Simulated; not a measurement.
**P_N in GaN (P6_3mc), charge −1**

One charge state (−1) of a substitutional impurity in GaN (P6_3mc), run in a cell of 72 host atoms with 1 N taken out and 1 P put in.

Method: plane-wave PAW DFT, r2SCAN; relaxation and single points of a defect supercell at fixed charge in a uniform background.

## (1) Set-up

The cell holds 72 atoms: 36 Ga, 35 N and 1 P. Its edges and angles: a = 9.550 Å, b = 9.550 Å, c = 10.368 Å, α = 90.0°, β = 90.0°, γ = 120.0°. It derives from GaN (space group P6_3mc). Nearest the centre at fractional (0.556, 0.444, 0.438): P35 at 0.00 Å, Ga26 at 1.95 Å, Ga58 at 1.95 Å, Ga34 at 1.95 Å, Ga33 at 1.95 Å, N28 at 3.18 Å, N32 at 3.18 Å, N60 at 3.18 Å. The cell carries charge −1.

As a file:

```xyz
72
Lattice="9.5498 0.0000 0.0000 -4.7749 8.2704 0.0000 0.0000 0.0000 10.3677" Properties=species:S:1:pos:R:3 pbc="T T T"
Ga    1.5916    0.9189    2.5873
Ga    0.0000    1.8379    5.1792
N     1.5916    0.9189    4.5405
N     0.0000    1.8379    1.9486
Ga    1.5916    0.9189    7.7711
Ga    0.0000    1.8379   10.3630
N     1.5916    0.9189    9.7243
N     0.0000    1.8379    7.1324
Ga    0.0000    3.6757    2.5873
Ga   -1.5916    4.5947    5.1792
N     0.0000    3.6757    4.5405
N    -1.5916    4.5947    1.9486
Ga    0.0000    3.6757    7.7711
Ga   -1.5916    4.5947   10.3630
N     0.0000    3.6757    9.7243
N    -1.5916    4.5947    7.1324
Ga   -1.5916    6.4325    2.5873
Ga   -3.1833    7.3515    5.1792
N    -1.5916    6.4325    4.5405
N    -3.1833    7.3515    1.9486
Ga   -1.5916    6.4325    7.7711
Ga   -3.1833    7.3515   10.3630
N    -1.5916    6.4325    9.7243
N    -3.1833    7.3515    7.1324
Ga    4.7749    0.9189    2.5873
Ga    3.1833    1.8379    5.1792
N     4.7749    0.9189    4.5405
N     3.1833    1.8379    1.9486
Ga    4.7749    0.9189    7.7711
Ga    3.1833    1.8379   10.3630
N     4.7749    0.9189    9.7243
N     3.1833    1.8379    7.1324
Ga    3.1833    3.6757    2.5873
Ga    1.5916    4.5947    5.1792
P     3.1833    3.6757    4.5405
N     1.5916    4.5947    1.9486
Ga    3.1833    3.6757    7.7711
Ga    1.5916    4.5947   10.3630
N     3.1833    3.6757    9.7243
N     1.5916    4.5947    7.1324
Ga    1.5916    6.4325    2.5873
Ga    0.0000    7.3515    5.1792
N     1.5916    6.4325    4.5405
N     0.0000    7.3515    1.9486
Ga    1.5916    6.4325    7.7711
Ga    0.0000    7.3515   10.3630
N     1.5916    6.4325    9.7243
N     0.0000    7.3515    7.1324
Ga    7.9582    0.9189    2.5873
Ga    6.3665    1.8379    5.1792
N     7.9582    0.9189    4.5405
N     6.3665    1.8379    1.9486
Ga    7.9582    0.9189    7.7711
Ga    6.3665    1.8379   10.3630
N     7.9582    0.9189    9.7243
N     6.3665    1.8379    7.1324
Ga    6.3665    3.6757    2.5873
Ga    4.7749    4.5947    5.1792
N     6.3665    3.6757    4.5405
N     4.7749    4.5947    1.9486
Ga    6.3665    3.6757    7.7711
Ga    4.7749    4.5947   10.3630
N     6.3665    3.6757    9.7243
N     4.7749    4.5947    7.1324
Ga    4.7749    6.4325    2.5873
Ga    3.1833    7.3515    5.1792
N     4.7749    6.4325    4.5405
N     3.1833    7.3515    1.9486
Ga    4.7749    6.4325    7.7711
Ga    3.1833    7.3515   10.3630
N     4.7749    6.4325    9.7243
N     3.1833    7.3515    7.1324
```

Known beforehand: the electronic dielectric constant, (5.83, 5.83, 6.02), and the static one, (10.10, 10.10, 11.19), computed on the host (DFPT, PBEsol, on the r2SCAN cell), and a cell off the functional's own equilibrium shifts the ionic part.

The cell's shortest repeat is 9.5 Å.

Spin is on, and the cell's moment is fixed at 1 μB.

## (2) Relaxation, r2SCAN

Random displacements of about 0.05 Å break the site symmetry at the start, so that the relaxation can reach a distorted minimum if there is one. Forces are taken at one point at (¼, ¼, ¼). The cell holds 1 electron more than the neutral one, with a uniform background that keeps it neutral on the whole. The electron count is odd, so at least one spin is unpaired; this run locks the moment at 1 μB.

qm1_M1.relax/input.yaml reads:

```yaml
crystal:
  lattice:
    - [3.18327254, 0.0, 0.0]
    - [-1.59163627, 2.75679489, 0.0]
    - [0.0, 0.0, 5.18383161]
  atoms:
    - { symbol: Ga, position: [0.66666667, 0.33333333, 0.49910624] }
    - { symbol: Ga, position: [0.33333333, 0.66666667, 0.99910624] }
    - { symbol: "N", position: [0.66666667, 0.33333333, 0.87589376] }
    - { symbol: "N", position: [0.33333333, 0.66666667, 0.37589376] }
  supercell: [3, 3, 2]
  defects: [{ substitution: { at: 34, symbol: P } }]
total_charge: -1
basis:
  ecutwfc: 500
  xc_grid: 2
hamiltonian:
  xc: r2scan
  pseudopotentials: { kind: paw, paw: { folder: soft_1 } }
kpoints:
  mp_grid: { grid: [1, 1, 1], shift: [0.25, 0.25, 0.25] }
magnetization:
  spin_polarized: true
  initial_magnetization: 1
  spin_locking: { lock_magnetization: hard }
scf:
  occupations: { method: fixed }
  max_iter: 60
output:
  forces: true
  charged_corrections: { epsilon: [5.83, 5.83, 6.02], static_epsilon: [10.1, 10.1, 11.19] }
relax:
  f_tol: 0.02
  max_steps: 80
  random_displacement: { amplitude: 0.05, seed: 5603 }
checkpoint:
  write: "../qm1_M1.relax.run"
  compress: false
  write_wavefunctions: true
  write_every: 100000
```

Command:

```
dft run input.yaml --threads 8 --pin off --max-ram 15073MiB --backend cpu --events-out ev --progress --plain --runs-dir out
```

Numbers of over 12 decimals in the logs are rounded to 6 here.

The log of the run:

```text
[... repeated set-up lines and file paths are left out, and long positions are rounded to six places ...]
Warning: This run holds its total moment fixed (magnetization.spin_locking.lock_magnetization: hard) and mixes its density by anderson or broyden (scf.mixing.algorithm, typed or taken by auto). [...]
Engine: dft, aarch64-unknown-linux-gnu
Pseudopotentials: kind: paw
Pseudopotential: Ga, paw, valence charge 13, recommended cutoff 500 eV (meta_gga), soft_1/Ga.paw
Pseudopotential: N, paw, valence charge 5, recommended cutoff 500 eV (meta_gga), soft_1/N.paw
Pseudopotential: P, paw, valence charge 5, recommended cutoff 500 eV (meta_gga), soft_1/P.paw
Functional definition: r2SCAN
  parameter k0 = 0.174
  parameter k1 = 0.065
  parameter a1 = 4.9479
  exchange = r2scan_x(k0 = k0, k1 = k1, a1 = a1)
  correlation = r2scan_c
Crystal: 72 atoms, lattice volume = 818.845 Å³
Basis set: ecut = 500 eV, 20899 PW (Γ), exchange–correlation on 144×144×160 points (8 copies of the dense FFT grid, shifted against one another)
Bands: 397, of which v1, the nominal top of the filled ones, is band 325 counted from 1 (324 counted from 0)
Symmetry: 1 space group operations
k-points: 1
Non-local potential: Ga, projectors of the file, l = 0: 2, l = 1: 2, l = 2: 3, l = 3: 1
Non-local potential: N, projectors of the file, l = 0: 2, l = 1: 2, l = 2: 1
Non-local potential: P, projectors of the file, l = 0: 2, l = 1: 2, l = 2: 1
PAW form: soft (Blöchl's): semilocal exchange-correlation on the pseudo side does not see the compensation charge
PAW frozen core: Ga, regenerated for the run's functional (the file was generated under x = pbe(κ = 0.804, μ = 0.219515), c = pbe(β = 0.066725))
PAW frozen core: N, regenerated for the run's functional (the file was generated under x = pbe(κ = 0.804, μ = 0.219515), c = pbe(β = 0.066725))
PAW frozen core: P, regenerated for the run's functional (the file was generated under x = pbe(κ = 0.804, μ = 0.219515), c = pbe(β = 0.066725))
PAW one-centre angular grid: Ga, 590 points (default); XC on 160 Gauss nodes
PAW one-centre angular grid: N, 302 points (default); XC on 160 Gauss nodes
PAW one-centre angular grid: P, 302 points (default); XC on 160 Gauss nodes
Initial density: superposition of atomic densities (chi_scale 0.1, normalization cell, long waves kept (reshape's long-wave potential 0.22 eV rms))
Starting moments: Σ|m| = 1 μB on 72 of 72 sites
Initial wavefunctions: pseudopotential atomic-orbital guess
Functional: x = r2scan, c = r2scan; τ floored in thin density (d = 2e-4 eV/Å³)
SCF iter   1: F=—  HF=-150720.283169 eV  |F-HF|=—  |Δ(HF+E_count)|=         —  Δρ=5.56e-2 (↑5.40e-2 ↓5.56e-2)  dr2=8.40e1  dr2_τ=2.52e0  dr2_m=2.04e-2  M=1.000 μB ∫|m|=1.036 μB  β_m=1.20  ethr=3.10e-3  ⟨swp⟩=5.0  Hψ=2336  notcnv=0  defer=128
preconditioner: auto → Resta (q_TF=auto, 2.625 Å⁻¹)  ε∞=4.5  [insulator: Δε(μ)=0.651 eV  Ē_g=17.733 eV  n_scr=236 (ndim 8)  ℏωp=33.1 eV  f_vac=0.000  ε∞_Penn≈4.5]
spin=Collinear: Resta preconditioning applied to the charge; magnetization (m = ρ↑ − ρ↓) channel mixes plain (no charge-response kernel on spin).
SCF iter   2: F=—  HF=-150707.399048 eV  |F-HF|=—  |Δ(HF+E_count)|=    1.29e1  Δρ=3.51e-2 (↑3.51e-2 ↓3.48e-2)  dr2=3.05e1  dr2_τ=1.25e-1  dr2_m=5.28e-4  M=1.000 μB ∫|m|=1.093 μB  β_m=1.20  ethr=3.10e-3  ⟨swp⟩=2.0  Hψ=1298  notcnv=0  defer=128  κ⁻¹=1.0e0(r=1)
SCF iter   3: F=—  HF=-150705.320550 eV  |F-HF|=—  |Δ(HF+E_count)|=    2.08e0  Δρ=1.66e-2 (↑1.63e-2 ↓1.66e-2)  dr2=5.25e0  dr2_τ=2.80e-2  dr2_m=6.66e-4  M=1.000 μB ∫|m|=1.117 μB  β_m=1.20  ethr=3.10e-3  ⟨swp⟩=3.0  Hψ=1329  notcnv=0  defer=136  κ⁻¹=8.1e-2(r=2)
SCF iter   4: F=—  HF=-150705.352193 eV  |F-HF|=—  |Δ(HF+E_count)|=   3.16e-2  Δρ=9.06e-3 (↑9.06e-3 ↓8.86e-3)  dr2=1.51e0  dr2_τ=1.43e-2  dr2_m=2.23e-4  M=1.000 μB ∫|m|=1.109 μB  β_m=1.20  ethr=8.10e-4  ⟨swp⟩=2.5  Hψ=887  notcnv=0  defer=140  κ⁻¹=1.1e-2(r=3)
SCF iter   5: F=—  HF=-150705.290584 eV  |F-HF|=—  |Δ(HF+E_count)|=   6.16e-2  Δρ=2.01e-3 (↑2.01e-3 ↓1.83e-3)  dr2=9.79e-2  dr2_τ=5.19e-4  dr2_m=3.56e-4  M=1.000 μB ∫|m|=1.106 μB  β_m=1.20  ethr=2.32e-4  ⟨swp⟩=3.0  Hψ=1353  notcnv=0  defer=141  κ⁻¹=1.9e-4(r=4)
SCF iter   6: F=—  HF=-150705.323147 eV  |F-HF|=—  |Δ(HF+E_count)|=   3.26e-2  Δρ=1.63e-3 (↑1.32e-3 ↓1.63e-3)  dr2=3.25e-2  dr2_τ=3.08e-4  dr2_m=5.39e-4  M=1.000 μB ∫|m|=1.130 μB  β_m=1.20  ethr=1.51e-5  ⟨swp⟩=3.5  Hψ=1312  notcnv=0  defer=141  κ⁻¹=1.4e-4(r=5)
SCF iter   7: F=—  HF=-150705.340417 eV  |F-HF|=—  |Δ(HF+E_count)|=   1.73e-2  Δρ=4.82e-4 (↑4.82e-4 ↓4.46e-4)  dr2=3.54e-3  dr2_τ=2.02e-5  dr2_m=3.08e-5  M=1.000 μB ∫|m|=1.124 μB  β_m=1.20  ethr=5.01e-6  ⟨swp⟩=3.0  Hψ=1248  notcnv=0  defer=141  κ⁻¹=2.1e-5(r=6)
SCF iter   8: F=—  HF=-150705.341095 eV  |F-HF|=—  |Δ(HF+E_count)|=   6.79e-4  Δρ=1.83e-4 (↑1.83e-4 ↓1.42e-4)  dr2=9.21e-4  dr2_τ=9.23e-6  dr2_m=1.84e-5  M=1.000 μB ∫|m|=1.111 μB  β_m=1.20  ethr=5.45e-7  ⟨swp⟩=2.0  Hψ=1232  notcnv=0  defer=141  κ⁻¹=6.2e-6(r=7)
SCF iter   9: F=—  HF=-150705.341150 eV  |F-HF|=—  |Δ(HF+E_count)|=   5.50e-5  Δρ=7.03e-5 (↑6.64e-5 ↓7.03e-5)  dr2=8.19e-5  dr2_τ=1.58e-6  dr2_m=5.00e-6  M=1.000 μB ∫|m|=1.115 μB  β_m=1.20  ethr=1.42e-7  ⟨swp⟩=2.0  Hψ=1271  notcnv=0  defer=141  κ⁻¹=2.8e-6(r=8)
SCF iter  10: F=—  HF=-150705.341280 eV  |F-HF|=—  |Δ(HF+E_count)|=   1.30e-4  Δρ=3.82e-5 (↑3.82e-5 ↓3.55e-5)  dr2=1.85e-5  dr2_τ=1.87e-7  dr2_m=3.00e-7  M=1.000 μB ∫|m|=1.118 μB  β_m=1.20  ethr=1.26e-8  ⟨swp⟩=2.0  Hψ=1307  notcnv=0  defer=141  κ⁻¹=3.6e-7(r=8)
SCF iter  11: F=—  HF=-150705.341312 eV  |F-HF|=—  |Δ(HF+E_count)|=   3.15e-5  Δρ=2.63e-5 (↑2.44e-5 ↓2.63e-5)  dr2=8.65e-6  dr2_τ=7.21e-8  dr2_m=3.54e-8  M=1.000 μB ∫|m|=1.117 μB  β_m=1.20  ethr=1.54e-9  ⟨swp⟩=3.5  Hψ=2101  notcnv=0  κ⁻¹=9.0e-7(r=8)
SCF iter  12: F=—  HF=-150705.341330 eV  |F-HF|=—  |Δ(HF+E_count)|=   1.82e-5  Δρ=8.95e-6 (↑8.95e-6 ↓8.20e-6)  dr2=1.49e-6  dr2_τ=1.47e-8  dr2_m=6.57e-8  M=1.000 μB ∫|m|=1.117 μB  β_m=1.20  ethr=1.33e-9  ⟨swp⟩=3.0  Hψ=2100  notcnv=0  κ⁻¹=2.8e-7(r=8)
SCF iter  13: F=-150705.341330 eV  HF=-150705.341330 eV  |F-HF|=3.40e-7  |Δ(HF+E_count)|=   3.26e-7  Δρ=3.51e-6 (↑3.50e-6 ↓3.51e-6)  dr2=2.16e-7  dr2_τ=1.72e-9  dr2_m=9.23e-9  M=1.000 μB ∫|m|=1.117 μB  ethr=2.29e-10  ⟨swp⟩=2.0  Hψ=1451  notcnv=0
SCF 1 converged in 13 iterations: F = -150705.341330 eV  dr2 = 2.16e-7
  greatest PAW one-centre occupation: 0.994 electrons in one spin orbital (limit 2), on the Ga atom at site 17 (counted from 0), in its partial waves of l = 2
[...]
SCF iter   2: F=—  HF=-150710.085548 eV  |F-HF|=—  |Δ(HF+E_count)|=   1.02e-3  Δρ=2.03e-4 (↑2.03e-4 ↓1.99e-4)  dr2=4.75e-4  dr2_τ=1.11e-6  dr2_m=6.43e-8  M=1.000 μB ∫|m|=1.116 μB  β_m=1.20  ethr=1.56e-7  ⟨swp⟩=2.0  Hψ=1517  notcnv=0  defer=141  κ⁻¹=1.0e0(r=1)
SCF iter   3: F=—  HF=-150710.085511 eV  |F-HF|=—  |Δ(HF+E_count)|=   3.73e-5  Δρ=1.10e-4 (↑1.07e-4 ↓1.10e-4)  dr2=1.48e-4  dr2_τ=5.31e-7  dr2_m=3.46e-8  M=1.000 μB ∫|m|=1.116 μB  β_m=1.20  ethr=7.31e-8  ⟨swp⟩=2.0  Hψ=1238  notcnv=0  defer=136  κ⁻¹=1.1e-1(r=2)
SCF iter   4: F=—  HF=-150710.085521 eV  |F-HF|=—  |Δ(HF+E_count)|=   9.60e-6  Δρ=2.06e-5 (↑2.05e-5 ↓2.06e-5)  dr2=1.43e-5  dr2_τ=6.35e-8  dr2_m=1.45e-8  M=1.000 μB ∫|m|=1.116 μB  β_m=1.20  ethr=2.28e-8  ⟨swp⟩=2.0  Hψ=1239  notcnv=0  defer=136  κ⁻¹=3.8e-3(r=3)
SCF iter   5: F=—  HF=-150710.086033 eV  |F-HF|=—  |Δ(HF+E_count)|=   5.13e-4  Δρ=1.30e-5 (↑1.30e-5 ↓1.19e-5)  dr2=4.57e-6  dr2_τ=1.24e-8  dr2_m=1.64e-8  M=1.000 μB ∫|m|=1.116 μB  β_m=1.20  ethr=2.21e-9  ⟨swp⟩=2.5  Hψ=880  notcnv=0  defer=136  κ⁻¹=1.2e-3(r=4)
SCF iter   6: F=—  HF=-150710.086034 eV  |F-HF|=—  |Δ(HF+E_count)|=   6.66e-7  Δρ=6.77e-6 (↑5.72e-6 ↓6.77e-6)  dr2=1.05e-6  dr2_τ=4.30e-9  dr2_m=9.17e-9  M=1.000 μB ∫|m|=1.116 μB  β_m=1.20  ethr=7.05e-10  ⟨swp⟩=2.0  Hψ=879  notcnv=0  defer=136  κ⁻¹=5.0e-4(r=5)
SCF iter   7: F=—  HF=-150710.086034 eV  |F-HF|=—  |Δ(HF+E_count)|=   1.25e-7  Δρ=1.63e-6 (↑1.53e-6 ↓1.63e-6)  dr2=7.01e-8  dr2_τ=3.37e-10  dr2_m=2.89e-9  M=1.000 μB ∫|m|=1.116 μB  β_m=1.20  ethr=1.54e-11  ⟨swp⟩=3.0  Hψ=2709  notcnv=0  κ⁻¹=9.3e-5(r=6)
SCF iter   8: F=-150710.086034 eV  HF=-150710.086034 eV  |F-HF|=6.39e-8  |Δ(HF+E_count)|=   6.01e-8  Δρ=1.11e-6 (↑1.11e-6 ↓1.04e-6)  dr2=3.02e-8  dr2_τ=1.46e-10  dr2_m=8.42e-11  M=1.000 μB ∫|m|=1.116 μB  ethr=1.08e-11  ⟨swp⟩=3.0  Hψ=1670  notcnv=0
SCF 6 converged in 8 iterations: F = -150710.086034 eV  dr2 = 3.02e-8
relax step   6: F+E_penalty+E_count = -150710.08603385 eV  Δ(F+E_penalty+E_count) = -1.028e-3 eV  max|allowed force component| = 1.108e-2 eV/Å  Δτ_max = 0.0080 Å  (8 SCF iters, accepted)
NSCF: frozen V_eff on 1 k-points
the band table was solved once a step of the walk had ended and its energy, with any forces and stress, was formed, with the checks that follow a solve (3001 applications of the Hamiltonian). They found nothing against the state; [...]
iter 1 solved again at ethr=4.67e-12 eV; its pass at ethr=3.10e-3 eV (dr2=3.03e-8 eV) is discarded
SCF iter   1: F=—  HF=-150710.086034 eV  |F-HF|=—  |Δ(HF+E_count)|=         —  Δρ=1.11e-6 (↑1.11e-6 ↓1.04e-6)  dr2=3.03e-8  dr2_τ=1.46e-10  dr2_m=8.38e-11  M=1.000 μB ∫|m|=1.116 μB  β_m=1.20  ethr=4.67e-12  ⟨swp⟩=2.5  Hψ=2846  notcnv=0
SCF iter   2: F=-150710.086034 eV  HF=-150710.086034 eV  |F-HF|=3.56e-8  |Δ(HF+E_count)|=   3.55e-8  Δρ=8.59e-7 (↑8.45e-7 ↓8.59e-7)  dr2=1.85e-8  dr2_τ=8.45e-11  dr2_m=4.69e-12  M=1.000 μB ∫|m|=1.116 μB  ethr=4.66e-12  ⟨swp⟩=3.0  Hψ=1453  notcnv=0
SCF 7 converged in 2 iterations: F = -150710.086034 eV  dr2 = 1.85e-8
NSCF: frozen V_eff on 1 k-points
the band table was solved once a step of the walk had ended and its energy, with any forces and stress, was formed, with the checks that follow a solve (2231 applications of the Hamiltonian). They found nothing against the state; [...]
SCF converged after 2 iterations
Stability not checked: this state was not tested for a lower state beside it, because the mixer in use, unlike msr1, does not test its closes by its own steps (another_mixer; see scf.mixing.algorithm and scf.lower_state_search)
Magnetization: 1.0000 μB (325.0000 up, 324.0000 down)
Absolute magnetization: 1.0791 μB (∫|ρ↑−ρ↓|, with the PAW one-centre terms)
Spin contamination: 0.0004 ħ² per cell (⟨S²⟩ above its minimum at these occupations)
Per-site moments (μB) at R_I (Å): [(0.00252285, 0.801819), (0.002812, 0.801570), (0.011981, 0.789187), [... 69 left out ...]
Free energy (F): -150710.086034 eV
Harris-Foulkes:  -150710.086034 eV  (|F-HF|=3.56e-8)
Internal energy: -150710.086034 eV  (E = F + TS)
E sigma→0 (E₀):  -150710.086034 eV
Fermi energy:    13.429487 (↑ 13.429487, ↓ 9.637120) eV
--- Per-component energies (eV) ---
  E_band       = -449.223535
  E_kinetic    = 8639.356229
  E_local      = -51073.946242  (includes V_loc(G=0)·N_el)
  E_nonlocal   = -1912.244504
  E_hartree    = 32462.813611
  E_xc         = -4204.166997
  E_vxc        = -5057.243557  (∫ρ·V_xc dr)
  E_paw        = -77518.828820  (= ΣΔE_a)
  E_vpaw       = -16245.558376  (= ΣTr[D̂ρ^β])
  E_aug_tail   = 0.000922  (compensation charges beyond the density's cutoff)
  E_vtau       = 274.783849  (kinetic-family band-sum trace: ∫τ·v_τ [+ j·A + Jᵃ·Aᵃ] dr)
  E_ewald      = -57078.434271
  E_core_change = -24.635962  (= ΣΔE_core)
  E_smearing   = -0.000000  (= −TS)
  E_closure    = 0.000000  (closes the sum)
  E_deformation_potential = -18.256668  (in the stress; not in F)
  Σ components = -150710.086034   (vs F -150710.086034, Δ=0.00e0)
--- Forces (eV/Å), atoms counted from 1 ---
  atom   1  Ga     0.00380882     0.00412283    -0.00398590
  atom   2  Ga     0.00408532     0.00089707    -0.00206573
  [... 23 atoms left out ...]
  atom  26  Ga    -0.00079312     0.00591784    -0.00096866
  [... 1 atom left out ...]
  atom  28  N      0.00256969    -0.00702399    -0.00155521
  [... 3 atoms left out ...]
  atom  32  N      0.00242881    -0.00529271     0.00312729
  atom  33  Ga    -0.00055990     0.00040656     0.00072350
  atom  34  Ga     0.01010132    -0.00480649    -0.00328233
  atom  35  P     -0.00132993    -0.00070145    -0.00516519
  atom  36  N     -0.00913778     0.00533908    -0.00036614
  [... 21 atoms left out ...]
  atom  58  Ga    -0.00647756    -0.00320037    -0.00087602
  [... 1 atom left out ...]
  atom  60  N      0.00705277     0.00133397    -0.00224378
  [... 3 atoms left out ...]
  atom  64  N      0.00524763     0.00072793     0.00433060
  [... 8 atoms left out ...]
  max |Σ_I F_I| component: 7.00e-3 eV/Å
--- Charged-cell corrections in eV (Makov–Payne, q = -1.000 e, ε = [10.100, 10.100, 11.190]) ---
  F (periodic)     = -150710.086034  (uncorrected; the corrections below are reported, never added to it)
  E_corr1          = +0.209877  (monopole, q²α_M/2ε̄L, of the cell on which ε is isotropic)
  F Makov-Payne    = -150709.876157  (F + E_corr1; no measured alignment; for a localised charge, not one spread in a band: unchecked)
  no potential alignment in this run, which stands beside a crystal: run the host's input off dft write-host-input, and read the two finished runs by dft place-levels (neither reads a slab, a wire or a sheet, whose cell leaves a vacuum)
--- Band table (eV) ---
  k-point 0 ↑: bands = ["-7.0661", "-6.8644", "-6.8378", "-6.7695", [... 389 left out ...] "18.8112", "18.9262", "18.9297", "19.0742"]
  k-point 0 ↓: bands = ["-7.0422", "-6.8410", "-6.8148", "-6.7473", [... 389 left out ...] "18.8480", "18.9610", "18.9689", "19.1100"]
--- Relaxed structure (6 steps of the walk, 6 accepted, 0 SCFs on fresh bases) ---
  F+E_penalty+E_count = -150710.08603385 eV   max|allowed force component| = 1.108e-2 eV/Å
  atoms:
    - { symbol: Ga, position: [0.223597, 0.111579, 0.248859] }
    - { symbol: Ga, position: [0.111714, 0.223070, 0.499263] }
    [... 23 atoms left out ...]
    - { symbol: Ga, position: [0.431827, 0.197059, 0.508325] }
    [... 1 atom left out ...]
    - { symbol: N, position: [0.442354, 0.217574, 0.179976] }
    [... 3 atoms left out ...]
    - { symbol: N, position: [0.442351, 0.217749, 0.694402] }
    - { symbol: Ga, position: [0.556373, 0.444982, 0.222591] }
    - { symbol: Ga, position: [0.431724, 0.569420, 0.508216] }
    - { symbol: P, position: [0.556520, 0.445545, 0.435599] }
    - { symbol: N, position: [0.442588, 0.558838, 0.180090] }
    [... 21 atoms left out ...]
    - { symbol: Ga, position: [0.804953, 0.569764, 0.508417] }
    [... 1 atom left out ...]
    - { symbol: N, position: [0.783820, 0.559007, 0.179835] }
    [... 3 atoms left out ...]
    - { symbol: N, position: [0.783702, 0.559021, 0.694308] }
    [... 8 atoms left out ...]
```

Run time: 4.1 min. Hardware: 8 threads of Arm Neoverse V1, shared host; peak memory 5 GiB; 31 min of CPU time.

Relaxation path:

```tsv
step	energy less that of the first step (eV)	largest force component (eV/Å)
1	0.0000	7.3915
2	-4.0806	1.0016
3	-4.5717	1.5470
4	-4.7437	0.0605
5	-4.7437	0.0611
6	-4.7447	0.0111
```

The atoms that moved most (Å, from the sites as typed, ahead of the random displacement, the mean shift of all atoms taken out):

```tsv
atom	dx	dy	dz	length
Ga33	0.003	-0.002	-0.278	0.278
Ga58	0.190	0.111	0.094	0.239
Ga34	-0.190	0.108	0.092	0.237
Ga26	-0.002	-0.215	0.093	0.234
N60	0.039	0.022	-0.082	0.094
N28	0.000	-0.045	-0.081	0.092
N36	-0.036	0.021	-0.080	0.090
N32	-0.001	-0.043	0.069	0.081
```

The largest force component ends at 0.0111 eV/Å, within the tolerance of 0.02 eV/Å. The energy fell by 4.74 eV, counted from the randomly displaced start.

Neighbours of P35 at the end:

```tsv
atom	distance (Å)
Ga58	2.189
Ga26	2.189
Ga34	2.190
Ga33	2.208
Ga37	3.220
N67	3.229
N59	3.230
N43	3.231
N27	3.232
N3	3.234
N11	3.235
N36	3.248
N60	3.250
N28	3.252
N40	3.275
N64	3.275
```

(Continued in part 2 of 2.)

[Logs are printed without paths, hosts, clocks, repeated set-up lines and the standing remarks that a program may print on its own settings, such as how far it seeks lower states.]

[Hosts, paths, dates, database ids (printed as entryN), source tags and the programs' standing remarks are cut or masked in the printed files.]

[A defect's name tells the site on which it was built; relaxed atoms can leave that site.]

[For some hosts the program warned that the k-mesh of the response run may be too coarse for force constants and the static dielectric constant; such warnings are not shown here.]
